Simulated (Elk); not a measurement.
# Bands of Li2MnO2 in the lowest magnetic state tried

Wanted: the exchange-split electronic structure of Li2MnO2.

Program: Elk 11.2.3 (patched build). Level of theory: PBE; all-electron APW+lo, Dirac cores, scalar-relativistic bands. Results are calculated unless marked as measured.

## Step 1: The structure

The structure is trigonal, space group P-3m1 (No. 164). Conventional cell: a = 3.195 Å, b = 3.195 Å, c = 5.303 Å, α = 90.00°, β = 90.00°, γ = 120.00°. Nearest to Li lie 4 O at 1.91 to 1.99 Å. Mn has 6 O at 2.27 Å nearest. Nearest to O lie 4 Li at 1.91 to 1.99 Å and 3 Mn at 2.27 Å. Farther neighbours and most contacts between anions are not listed.

## Step 2: The magnetic state

Bands and densities of states are read from a converged potential, so the magnetic state comes first.

This is the lowest of the starts that converged (ferro +).

Moments are seeded by fields in the spheres (the last three columns under atoms), set against the wanted direction and reduced each loop.

The input, elk.in:

```
tasks
  0

xctype
  20

rgkmax
  7.0

nempty
  12

swidth
  0.002

reducebf
  0.6

epsengy
  1e-05

maxscl
  100

lmaxi
  2

spinpol
  .true.

sppath
  './'

avec
  6.03767496818 0.00000000000 0.00000000000
  -3.01883748409 5.22877990225 0.00000000000
  0.00000000000 0.00000000000 10.02121763889

atoms
  3
  'Li.in'
  2
  0.6666666667 0.3333333333 0.3910000000   0.000000 0.000000 0.000000
  0.3333333333 0.6666666667 0.6090000000   0.000000 0.000000 0.000000
  'Mn.in'
  1
  0.0000000000 0.0000000000 0.0000000000   0.000000 0.000000 -0.675000
  'O.in'
  2
  0.3333333333 0.6666666667 0.2490000000   0.000000 0.000000 0.000000
  0.6666666667 0.3333333333 0.7510000000   0.000000 0.000000 0.000000

ngridk
  8 8 4
```

The run is started by

```console
$ OMP_NUM_THREADS=2 elk
```

Numbers of over 12 decimals in the logs are rounded to 6 here.

The log of the run:

```text
┌─────────────────────────┐
│ Elk code version 11.2.3 │
└─────────────────────────┘

All units are atomic (Hartree, Bohr, etc.)

┌─────────────────────────────────────────────────┐
│ Ground-state run starting from atomic densities │
└─────────────────────────────────────────────────┘

Lattice vectors :
   6.037674968       0.000000000       0.000000000
  -3.018837484       5.228779902       0.000000000
   0.000000000       0.000000000       10.02121764

Species : 1 (Li)
 parameters loaded from : Li.in
 name : lithium
 nuclear charge    :   -3.000000000
 electronic charge :    3.000000000
 atomic mass :    12652.66898
 muffin-tin radius :    1.778819175
 number of radial points in muffin-tin :    593
 inner part over the whole radius :   0.9844428210E-02
 number on inner part of muffin-tin    :    401
 approximate nuclear radius :   0.4000070961E-04
 number of mesh points to nuclear radius :    148
 atomic positions (lattice), magnetic fields (Cartesian) :
  1 :  -0.33333333  0.33333333  0.39100000    0.00000000  0.00000000  0.00000000
  2 :   0.33333333 -0.33333333 -0.39100000    0.00000000  0.00000000  0.00000000

Species : 2 (Mn)
 parameters loaded from : Mn.in
 name : manganese
 nuclear charge    :   -25.00000000
 electronic charge :    25.00000000
 atomic mass :    100145.9370
 muffin-tin radius :    2.400000000
 number of radial points in muffin-tin :    993
 inner part over the whole radius :   0.9953723401E-02
 number on inner part of muffin-tin    :    700
 approximate nuclear radius :   0.7074591925E-04
 number of mesh points to nuclear radius :    330
 atomic positions (lattice), magnetic fields (Cartesian) :
  1 :   0.00000000  0.00000000  0.00000000    0.00000000  0.00000000 -0.67500000

Species : 3 (O)
 parameters loaded from : O.in
 name : oxygen
 nuclear charge    :   -8.000000000
 electronic charge :    8.000000000
 atomic mass :    29165.12205
 muffin-tin radius :    1.778819175
 number of radial points in muffin-tin :    593
 inner part over the whole radius :   0.9995347948E-02
 number on inner part of muffin-tin    :    408
 approximate nuclear radius :   0.5115538663E-04
 number of mesh points to nuclear radius :    173
 atomic positions (lattice), magnetic fields (Cartesian) :
  1 :   0.33333333 -0.33333333  0.24900000    0.00000000  0.00000000  0.00000000
  2 :  -0.33333333  0.33333333 -0.24900000    0.00000000  0.00000000  0.00000000

Total number of atoms per unit cell :    5
Total muffin-tin volume :    152.2128527
 ratio of muffin-tin to unit cell volume :   0.4811281201

Spin treatment :
 spin-polarised
 global magnetic field (Cartesian) :    0.000000000       0.000000000       0.000000000
 collinear magnetisation in z-direction

Number of Bravais lattice symmetries :   24
Number of crystal symmetries         :   12
Crystal has inversion symmetry
Real symmetric eigensolver will be used

k-point grid :      8     8     4
k-point offset :    0.000000000       0.000000000       0.000000000
k-point set is reduced with full crystal symmetry group
Total number of k-points :       35

Muffin-tin radius times maximum |G+k| :    7.000000000
 using average radius
Maximum |G+k| for APW functions       :    3.678295556
Maximum (1/2)|G+k|²                   :    6.764929099
Maximum |G| for potential and density :    12.00000000
Constant for pseudocharge density :    7
 order of it for each species :   14  14  14
 order of it for pair densities of each species (exact exchange by exxq0 0: 14) :    8  14   8
Radial integration step length :    1

G-vector grid sizes :     24    24    40
Number of G-vectors :     9207

Maximum angular momentum used for
 APW functions            :    8
 outer part of muffin-tin :    6
 inner part of muffin-tin :    2

Number of empty states         :     60
Total number of valence states :    154
Total number of core states    :     14

Third-order local-orbitals added for an l without core states : T
Total number of local-orbitals :     57

Exchange-correlation functional :     20     0     0
 Perdew-Burke-Ernzerhof, Phys. Rev. Lett. 77, 3865 (1996)
 gradient requirement :    1
 generalised gradient approximation (GGA)

Smearing type :    3
 Fermi-Dirac
Smearing width :   0.2000000000E-02
Effective electronic temperature (K) :    631.5500496

Mixing type :    3
 Broyden mixing, J. Phys. A: Math. Gen. 17, L317 (1984)

Kohn-Sham potential initialised from atomic data

┌──────────────────────────────┐
│ Self-consistent loop started │
└──────────────────────────────┘

┌─────────────────┐
│ Loop number : 1 │
└─────────────────┘

Energies :
 Fermi                       :     0.133736
 sum of occupied eigenvalues :     -761.76981175259
 electron kinetic            :      1340.5956239248
 core electron kinetic       :      1170.7758359072
 Coulomb                     :     -2591.3281800535
 Coulomb potential           :     -2002.8897720606
 nuclear-nuclear             :     -203.77563658919
 electron-nuclear            :     -2778.7602437736
 Hartree                     :      391.20770030936
 Madelung                    :     -1589.8832940232
 xc potential                :     -99.261604783099
 xc effective B-field        :    -0.372520
 external B-field            :      0.000000
 exchange                    :     -72.007201158492
 correlation                 :     -1.805533
 electron entropic           :    -0.61715953639318E-03
 total energy                :     -1324.5459073090
 (external B-field energy excluded from total)

Density of states at Fermi energy :    39.25743563
 (states/Hartree/unit cell)

Estimated indirect band gap :   0.2450956471E-02
 from k-point 15 to k-point 4
Estimated direct band gap   :   0.6694634079E-02
 at k-point 14

Charges :
 core                        :    14.00000000
 valence                     :    33.00000000
 interstitial                :    3.214652099
 muffin-tins (core leakage)
  species : 1 (Li)
   atom 1                    :    2.227049658     (   0.000000000    )
   atom 2                    :    2.227049658     (   0.000000000    )
  species : 2 (Mn)
   atom 1                    :    23.13153134     ( -0.2246772297E-06)
  species : 3 (O)
   atom 1                    :    8.099858621     ( -0.2691032805E-06)
   atom 2                    :    8.099858621     ( -0.2691032805E-06)
 total in muffin-tins        :    43.78534790
 total calculated charge     :    46.99880756
 total charge                :    47.00000000
 error                       :   0.1192442977E-02

Moments :
 interstitial                :   0.2920240882
 muffin-tins
  species : 1 (Li)
   atom 1                    :   0.1087446038E-01
   atom 2                    :   0.1087446038E-01
  species : 2 (Mn)
   atom 1                    :    4.398659593
  species : 3 (O)
   atom 1                    :   0.8875304216E-01
   atom 2                    :   0.8875304216E-01
 total in muffin-tins        :    4.597914598
 total moment                :    4.889938686

[... earlier loops left out ...]

┌──────────────────┐
│ Loop number : 20 │
└──────────────────┘

Energies :
 Fermi                       :     0.201277
 sum of occupied eigenvalues :     -756.63970079447
 electron kinetic            :      1338.4747262477
 core electron kinetic       :      1170.7310686535
 Coulomb                     :     -2589.4339838328
 Coulomb potential           :     -2000.1162835593
 nuclear-nuclear             :     -203.77563658919
 electron-nuclear            :     -2777.6706423996
 Hartree                     :      392.01229515598
 Madelung                    :     -1589.3758420531
 xc potential                :     -94.612381649177
 xc effective B-field        :    -0.385761
 external B-field            :      0.000000
 exchange                    :     -71.583338584908
 correlation                 :     -1.815323
 electron entropic           :    -0.40415466986317E-07
 total energy                :     -1324.3579189120
 (external B-field energy excluded from total)

Density of states at Fermi energy :   0.7381839066E-03
 (states/Hartree/unit cell)

Estimated indirect band gap :   0.4470818874E-01
 from k-point 5 to k-point 5
Estimated direct band gap   :   0.4470818874E-01
 at k-point 5

Charges :
 core                        :    14.00000000
 valence                     :    33.00000000
 interstitial                :    3.627020306
 muffin-tins (core leakage)
  species : 1 (Li)
   atom 1                    :    2.262288715     (   0.000000000    )
   atom 2                    :    2.262288715     (   0.000000000    )
  species : 2 (Mn)
   atom 1                    :    23.55121864     ( -0.2246771178E-06)
  species : 3 (O)
   atom 1                    :    7.648591814     ( -0.2686320975E-06)
   atom 2                    :    7.648591814     ( -0.2686320975E-06)
 total in muffin-tins        :    43.37297969
 total calculated charge     :    46.99896867
 total charge                :    47.00000000
 error                       :   0.1031326016E-02

Moments :
 interstitial                :   0.2169706078
 muffin-tins
  species : 1 (Li)
   atom 1                    :   0.7822438374E-02
   atom 2                    :   0.7822438374E-02
  species : 2 (Mn)
   atom 1                    :    4.495764030
  species : 3 (O)
   atom 1                    :   0.1357624841
   atom 2                    :   0.1357624841
 total in muffin-tins        :    4.782933875
 total moment                :    4.999904483

┌──────────────────────────────┐
│ Self-consistent loop stopped │
└──────────────────────────────┘

Wrote STATE.OUT
```

It took 3.3 min on 2 threads of Arm Neoverse V2, shared host; peak memory 0.18 GiB; 6.5 min of CPU time.

Spin moment in the muffin-tin sphere by atom:

```tsv
atom	spin moment in the muffin-tin sphere (μB)
Li1	0.01
Li2	0.01
Mn3	4.50
O4	0.14
O5	0.14
```

Numbers from this step:

```yaml
density_of_states_at_the_fermi_level: 2.71e-5 states/eV/cell
moment_between_the_spheres: 0.2170 μB
magnetization: 5.000 μB
final_state: ferromagnetic
```

## Step 3: Levels along a path and on the mesh

The potential is kept. Point names follow a standard table for this cell's lattice and can differ from other conventions. The density of states is interpolated from the levels on the mesh (so its value at the Fermi level can differ from the smeared one of the ground-state run), and the bands are solved anew along a path of special points.

elk.in: that of step 2 with these lines changed.

```diff
@@ -1,3 +1,7 @@
 tasks
-  0
+  10
+  20
+  15
+  33
+  73
 
@@ -46,3 +50,3 @@
   1
-  0.0000000000 0.0000000000 0.0000000000   0.000000 0.000000 -0.675000
+  0.0000000000 0.0000000000 0.0000000000   0.000000 0.000000 -0.000675
   'O.in'
@@ -54 +58,22 @@
   8 8 4
+
+wplot
+  300 60 1
+  -0.35000 0.25000
+
+plot1d
+  7 84
+  0.00000000 0.00000000 0.00000000
+  0.50000000 0.00000000 0.00000000
+  0.33333333 0.33333333 0.00000000
+  0.00000000 0.00000000 0.00000000
+  0.00000000 0.00000000 0.50000000
+  0.50000000 0.00000000 0.50000000
+  0.33333333 0.33333333 0.50000000
+
+plot3d
+  0 0 0
+  1 0 0
+  0 1 0
+  0 0 1
+  16 16 27
```

The run is started by

```console
$ OMP_NUM_THREADS=2 elk
```

The log of the run:

```text
┌─────────────────────────────────┐
│ Elk code version 11.2.3 started │
└─────────────────────────────────┘

Info(readinput): the functional depends on the density's gradient
 muffin-tin radial points multiplied by    2.00000
 (not where nrmtscf is given)

┌───────────────────┐
│ Current task : 10 │
└───────────────────┘
Info(checkmt): changed muffin-tin radius of species 1 (Li) from   1.8000 to   1.7788
Info(checkmt): changed muffin-tin radius of species 3 (O) from   1.8000 to   1.7788

Info(writedos):
 Total density of states written to TDOS.OUT

 Partial density of states written to PDOS_Sss_Aaaaa.OUT
 for all species and atoms

 Spin-quantisation axis :    0.000000000       0.000000000       1.000000000

 Eigenvalues of a random matrix symmetrised with the site
 symmetries in the Yₗₘ basis written to ELMIREP.OUT for all
 species and atoms. Degenerate eigenvalues correspond to
 irreducible representations of each site symmetry group

 Interstitial density of states written to IDOS.OUT

 Fermi energy is at zero in plots

 DOS units are states/Hartree/unit cell

┌───────────────────┐
│ Current task : 20 │
└───────────────────┘

Info(bandstr):
 Band structure plot written to BAND.OUT

 Fermi energy is at zero in plot

 Vertex location lines written to BANDLINES.OUT

┌───────────────────┐
│ Current task : 15 │
└───────────────────┘

Info(writelsj):
 muffin-tin L, S and J expectation values written to LSJ.OUT

┌───────────────────┐
│ Current task : 33 │
└───────────────────┘

Info(rhoplot): 3D density plot written to RHO3D.OUT

┌───────────────────┐
│ Current task : 73 │
└───────────────────┘

Info(vecplot):
 3D magnetisation density written to MAG3D.OUT

┌──────────────────┐
│ Elk code stopped │
└──────────────────┘
```

It took 66 s on 2 threads; peak memory 0.27 GiB; 2 min of CPU time.

Electronic bands along the path, in eV, zero at the Fermi level; # counts the bands kept:

```tsv
point	up #9	up #10	up #11	up #12	down #7	down #8	down #9	down #10
Γ	-2.47	-0.89	-0.89	0.92	1.41	1.58	1.58	1.72
0.53 of the way	-2.02	-0.91	-0.79	2.88	1.01	1.92	2.01	2.65
M	-1.87	-0.85	-0.64	4.70	0.58	2.37	2.38	2.78
halfway	-1.93	-0.87	-0.82	4.80	1.08	2.21	2.23	2.84
K	-2.01	-0.92	-0.92	4.74	1.89	1.89	1.89	2.85
0.53 of the way	-2.02	-0.96	-0.82	3.02	1.42	1.45	2.18	2.61
Γ	-2.47	-0.89	-0.89	0.92	1.41	1.58	1.58	1.72
0.44 of the way	-2.39	-0.81	-0.81	1.37	1.46	1.56	1.57	2.17
A	-2.32	-0.71	-0.71	2.25	1.53	1.55	1.55	2.73
0.47 of the way	-1.93	-1.24	-0.87	3.02	1.10	1.85	1.95	2.37
L	-1.87	-0.90	-0.79	2.89	0.67	2.37	2.38	2.84
0.55 of the way	-1.97	-0.84	-0.75	3.90	1.15	2.10	2.22	2.85
H	-2.10	-0.73	-0.73	4.89	1.78	1.78	1.99	3.00
```

The density of states has structure finer than the step of the table below, so its rows give means over 1 eV, whole bins alone (the curve runs from -9.52 to 6.75 eV). Peaks (eV: height): up -5.0: 4.20, -2.6: 3.26, -2.1: 5.38, -0.9: 7.64; down -5.8: 2.46, -4.0: 4.27, 2.3: 3.98, 2.8: 6.54; Li1 p up -5.3: 0.033, -5.0: 0.0391, -0.9: 0.0456, 4.6: 0.0399; Li1 p down -5.8: 0.036, -4.0: 0.0519, 2.8: 0.035, 5.0: 0.034; Mn3 d up -5.0: 1.12, -2.6: 2.70, -2.1: 4.45, -0.9: 5.07.

Table of density of states by energy, zero at the Fermi level; means over each step; 7 of 8 lines; values in states/eV/cell:

```tsv
energy (eV)	up	down	Li1 p up	Li1 p down	Mn3 d up	Mn3 d down	O4 p up
-8	0	0	0	0	0	0	0
-7	0.168	0	0.00193	0	0.0152	0	0.0381
-6	1.67	1.07	0.0180	0.0147	0.162	0.0248	0.407
-5	2.64	1.45	0.0265	0.0182	0.606	0.0647	0.686
-4	1.49	3.13	0.0156	0.0368	0.150	0.181	0.478
-3	0.844	0.346	0.00116	0.00275	0.662	0.00740	0.0484
-2	2.19	0	0.00224	0	1.80	0	0.132
-1	2.00	0	0.0113	0	1.33	0	0.239
0	0	3.6e-5	0	0	0	2.5e-5	0
1	0.00763	0.982	3.5e-5	0.00338	1.8e-5	0.749	4.3e-4
2	0.115	2.25	0.00159	0.00322	5.9e-4	1.90	0.0108
3	0.331	1.91	0.0107	0.0116	0.00279	1.49	0.0302
4	0.506	0.466	0.0203	0.0172	0.00840	0.0441	0.0425
5	0.704	0.586	0.0246	0.0241	0.0141	0.0531	0.0680
6	0.353	0.554	0.0103	0.0192	0.00728	0.0327	0.0343
```

## Step 4: Outcome

```json
{"state": "ferromagnetic", "largest moment": "4.50 μB"}
```

In words: Right at the Fermi level (the table gives means over its steps) the density of states is 0 states/eV a cell for spin up and 0 for spin down: a gap in both channels. Within the window shown, the centres of the Mn3 d states of the two spins lie 4.2 eV apart, a rough measure of the splitting of the spins. The state is the lowest of the starts that converged; no opposed start was among them. These are Kohn–Sham levels without spin–orbit coupling. With a GGA and lmaxo under 10 this build's totals carry angular errors that reach some ten meV an atom in oxides, so smaller differences are in doubt.

[Logs and program files are shortened in this print: banners, set-up blocks, solver, clock and traceback lines can be left out without a mark of their own.]

[Logs are printed without paths, hosts, clocks, repeated set-up lines and the standing remarks that a program may print on its own settings, such as how far it seeks lower states.]

[Hosts, paths, dates, database ids (printed as entryN), source tags and the programs' standing remarks are cut or masked in the printed files.]

[Where a cell is said to come from a database of computed structures, the database is the Materials Project.]
